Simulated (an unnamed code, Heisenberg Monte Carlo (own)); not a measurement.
# MnAlGe: checking a spin model with pencil and paper

Given the computed couplings of MnAlGe, work out by hand what they imply, and check the program's own numbers.

Program: the unnamed code. Level of theory: r²SCAN; plane-wave spin-polarised DFT, collinear, default PAW files, exchange couplings from one run's states. Results are calculated unless marked as measured.

**Measured values to reproduce.**

“2D‐Berry‐Curvature‐Driven Large Anomalous Hall Effect in Layered Topological Nodal‐Line MnAlGe” (2021, pmc:11469258) reports for MnAlGe, tetragonal ordered Cu2Sb-type (anti-PbFCl), by field-cooled magnetisation at 0.1 T along c (Bridgman-grown single crystal): ordering temperature (Curie temperature) about 503 K [Read from field-cooled magnetisation in 0.1 T, not zero field].

In doubt: couplings from runs with rigid moments are approximate, which bears on exchange couplings and what follows from them; warnings of the run leave room for a lower electronic state (unnamed code), so energies may not be the lowest and differences between runs may mislead.

## 1. The structure

Symmetry: P4/nmm, No. 129, tetragonal system. The conventional cell has a = 3.914 Å, b = 3.914 Å, c = 5.933 Å, α = 90.00°, β = 90.00°, γ = 90.00°. Mn has 4 Al at 2.54 Å and 4 Ge at 2.57 Å and 4 Mn at 2.77 Å nearest. Al has 4 Mn at 2.54 Å and 5 Ge at 2.65 to 2.77 Å nearest. Ge has 4 Mn at 2.57 Å and 5 Al at 2.65 to 2.77 Å nearest. Farther neighbours are not listed.

## 2. What the run gave

input.yaml reads:

```yaml
crystal:
  lattice:
    - [3.914, 0.0, 0.0]
    - [0.0, 3.914, 0.0]
    - [0.0, 0.0, 5.933]
  atoms:
    - { symbol: Mn, position: [0.0, 0.0, 0.0], spin: 2.5 }
    - { symbol: Mn, position: [0.5, 0.5, 0.0], spin: 2.5 }
    - { symbol: Al, position: [0.5, 0.0, 0.727] }
    - { symbol: Al, position: [0.0, 0.5, 0.273] }
    - { symbol: Ge, position: [0.5, 0.0, 0.28] }
    - { symbol: Ge, position: [0.0, 0.5, 0.72] }
magnetization:
  spin_polarized: true
kpoints:
  mp_grid: { grid: [10, 10, 6] }
  band_path:
    path:
      - [0.0, 0.0, 0.0]
      - [0.0, 0.5, 0.0]
      - [0.5, 0.5, 0.0]
      - [0.0, 0.0, 0.0]
      - [0.0, 0.0, 0.5]
      - [0.0, 0.5, 0.5]
      - [0.5, 0.5, 0.5]
    npoints: 11
hamiltonian:
  xc: r2scan
scf:
  occupations: { method: fermi_dirac, width: 0.15 }
  lower_state_search: "off"
output:
  write_bands: true
  eigenstates:
    nscf_kmesh: { grid: [12, 12, 8] }
    top_band: c48
    exchange_couplings: { magnetic: [{ species: Mn }], moments: rigid }
checkpoint:
  read: ground.run
```

Command:

```sh
dft run input.yaml --threads 4 --pin off --max-ram 8192MiB --backend cpu --events-out ev --progress --plain --runs-dir out
```

Numbers of over 12 decimals in the logs are rounded to 6 here.

The log of the run:

```text
[...]
k-point 0 ↑: bands = [... 28 lower, 9.9200, 10.2137, 10.2137, 10.6337, 10.8948, 12.1633, 13.3859, 14.9063, ... 7 higher]
  k-point 1 ↑: bands = [... 28 lower, 9.9446, 10.2246, 10.2246, 10.6330, 10.6336, 12.1633, 13.7499, 14.2002, ... 7 higher]
  k-point 2 ↑: bands = [... 28 lower, 10.0600, 10.2173, 10.3400, 10.3400, 10.6335, 12.1633, 13.2657, 13.2657, ... 7 higher]
  k-point 83 ↓: bands = [... 28 lower, 11.4039, 11.4039, 13.5277, 13.5277, 13.9047, 13.9047, 14.9599, 14.9599, ... 7 higher]
[key lines of the parts left out:]
SCF converged after 2 iterations
Magnetization: 4.6379 μB (34.3189 up, 29.6811 down)
Free energy (F): -17495.649084 eV
Fermi energy:    12.302619 eV
```

Elapsed: 90 s, on 4 threads of Arm Neoverse V2, shared host; peak memory 1.8 GiB; 5.9 min of CPU time.

This run about the ferromagnetic state, at rigid moments, gave the couplings below. The convention is E = −Σ J_ij e_i·e_j over ordered pairs of unit vectors, so every pair counts twice and J > 0 favours parallel moments. The Mn atoms that carry the moments see the same couplings, so one of them stands for all; s is +1 for neighbours whose moment is parallel in this state and −1 for opposed ones.

| distance (Å) | neighbours z | s | J (meV) |
| --- | --- | --- | --- |
| 2.77 | 4 | +1 | 15.6 |
| 3.91 | 4 | +1 | 6.83 |
| 5.54 | 4 | +1 | -4.37 |
| 5.93 | 2 | +1 | -0.98 |
| 6.19 | 8 | +1 | 0.709 |
| 6.55 | 8 | +1 | -0.62 |
| 7.11 | 8 | +1 | 1.56 |
| 7.83 | 4 | +1 | 0.454 |
| 8.11 | 8 | +1 | 0.0494 |
| 8.30 | 4 | +1 | -0.923 |
| 8.57 | 8 | +1 | -0.248 |
| 8.57 | 8 | +1 | -0.107 |
| 8.75 | 8 | +1 | 0.435 |

Shells beyond 8.75 Å are left out: from this cut on the running sum stays, over the next shells, within 2.5 % of the sum out to 11.7 Å, so closeness to the program's value is partly built in; the exercise shows the formula.

## 3. The molecular field

Replace the neighbours of one spin by their thermal mean, ⟨e_j⟩ = s_j m ẑ. Since each pair enters the energy twice, the spin feels E = −h e_z with h = 2 J₀ m and J₀ = Σ z s J. A classical unit vector in this field has m = L(h/k_BT), and the Langevin function starts as L(x) ≈ x/3. A solution with m ≠ 0 first appears where 2 J₀/(3 k_BT) = 1.

| distance (Å) | z × s × J | term (meV) | running J₀ (meV) | 2 J₀/3k_B (K) |
| --- | --- | --- | --- | --- |
| 2.77 | 4 × (+1) × (15.6) | 62.4 | 62.4 | 483 |
| 3.91 | 4 × (+1) × (6.83) | 27.3 | 89.7 | 694 |
| 5.54 | 4 × (+1) × (-4.37) | -17.5 | 72.2 | 559 |
| 5.93 | 2 × (+1) × (-0.98) | -1.96 | 70.3 | 544 |
| 6.19 | 8 × (+1) × (0.709) | 5.67 | 76.0 | 588 |
| 6.55 | 8 × (+1) × (-0.62) | -4.96 | 71.0 | 549 |
| 7.11 | 8 × (+1) × (1.56) | 12.5 | 83.5 | 646 |
| 7.83 | 4 × (+1) × (0.454) | 1.82 | 85.3 | 660 |
| 8.11 | 8 × (+1) × (0.0494) | 0.395 | 85.7 | 663 |
| 8.30 | 4 × (+1) × (-0.923) | -3.69 | 82.0 | 634 |
| 8.57 | 8 × (+1) × (-0.248) | -1.98 | 80.0 | 619 |
| 8.57 | 8 × (+1) × (-0.107) | -0.856 | 79.2 | 612 |
| 8.75 | 8 × (+1) × (0.435) | 3.48 | 82.6 | 639 |

With k_B = 0.08617 meV/K: T = 2 × 82.63 / (3 × 0.08617) = 639 K. The program, summing all shells, gives 637 K.

## 4. A check against total energies

The energy of a collinear order is −Σ z s J a spin, with the signs s of that order. Summed by program over every pair out to 11.7 Å, against the free energies of self-consistent runs at a smearing of 0.15 eV (meV a magnetic atom, above «ferro ++»; q in fractions of the reciprocal vectors of the smallest cell):

| typed order | from the couplings | self-consistent | largest moment (μB) |
| --- | --- | --- | --- |
| antiferro q=(0,0,1/2) +−+− | 1.01 | 1.56 | 2.64 |
| antiferro +− | 114 | 102 | 2.85 |
| antiferro q=(1/2,1/2,0) +−+− | 141 | 135 | 2.66 |
| antiferro q=(0,0,1/2) +−−+ | 152 | 152 | 2.83 |

## 5. What came out

```json
{"J₀ from the table": "82.6 meV", "mean-field temperature by hand": "639 K", "mean-field temperature of the program": "637 K"}
```

The table gives J₀ = 82.6 meV and a mean-field temperature of 639 K, 0.32 % from the program's value. Summed by distance, the neighbours at 2.77 Å support the order most, with 62.4 meV. The negative terms, 6 of 13, work against the order and lower J₀ by 30.9 meV together. The couplings miss the energies of the other orders by up to 35 %; leaving out the last 1 Å of pairs moves the sums by up to 3.03 meV. Fluctuations lower the estimate: 316 K by Tyablikov, 384 K by Monte Carlo (own code), smoothed heat-capacity peak and 412 K by its susceptibility peak, against 637 K in mean field.

Caveats: The temperatures are classical; quantum spins would order higher, so which level comes nearest to experiment can rest on a cancellation. On simple test lattices, Monte Carlo cells of this size put the heat-capacity peak about 5 % under the transition. Couplings at another state differ pair by pair by 35 % of their summed size (both at rigid moments), so a Heisenberg model is only rough here. In sibling runs with other settings (strain; 6 of 6 at rigid moments) the mean-field temperature, where this order stays the lowest by its couplings, runs from 790 to 1039 K; it is not, or not firmly, in 3 (isotropic strain +2 %, isotropic strain +4 % and isotropic strain +1 %). This exercise is set only for crystals whose listed pairs give the program's mean-field value within 4 %, so that agreement is no test of the method. Temperatures are for classical spins of fixed length. Couplings at rigid moments can miss size and sign. The cell is a database entry; whether it is the phase that this substance takes at low temperature was not checked, so the results belong to this structure alone. The program's own search for lower states was off in the run that this rests on.

Comparison with the measured values:

| quantity | measured | mean field, by hand | Tyablikov | Monte Carlo (own code), smoothed heat-capacity peak | its susceptibility peak |
| --- | --- | --- | --- | --- | --- |
| ordering temperature (K) | 503 | 639 (+27.1 %) | 316 (-37.3 %) | 384 (-23.7 %) | 412 (-18.1 %) |

Measured values from pmc:11469258 (2021).

How well it matches: For the ordering temperature, of the levels listed nearest comes its susceptibility peak (-18.1 %) and farthest Tyablikov (-37.3 %). No cell relaxation is part of this session.

[Logs and program files are shortened in this print: banners, set-up blocks, solver, clock and traceback lines can be left out without a mark of their own.]

[Logs are printed without paths, hosts, clocks, repeated set-up lines and the standing remarks that a program may print on its own settings, such as how far it seeks lower states.]

[Hosts, paths, dates, database ids (printed as entryN), source tags and the programs' standing remarks are cut or masked in the printed files.]

[Where a cell is said to come from a database of computed structures, the database is the Materials Project.]
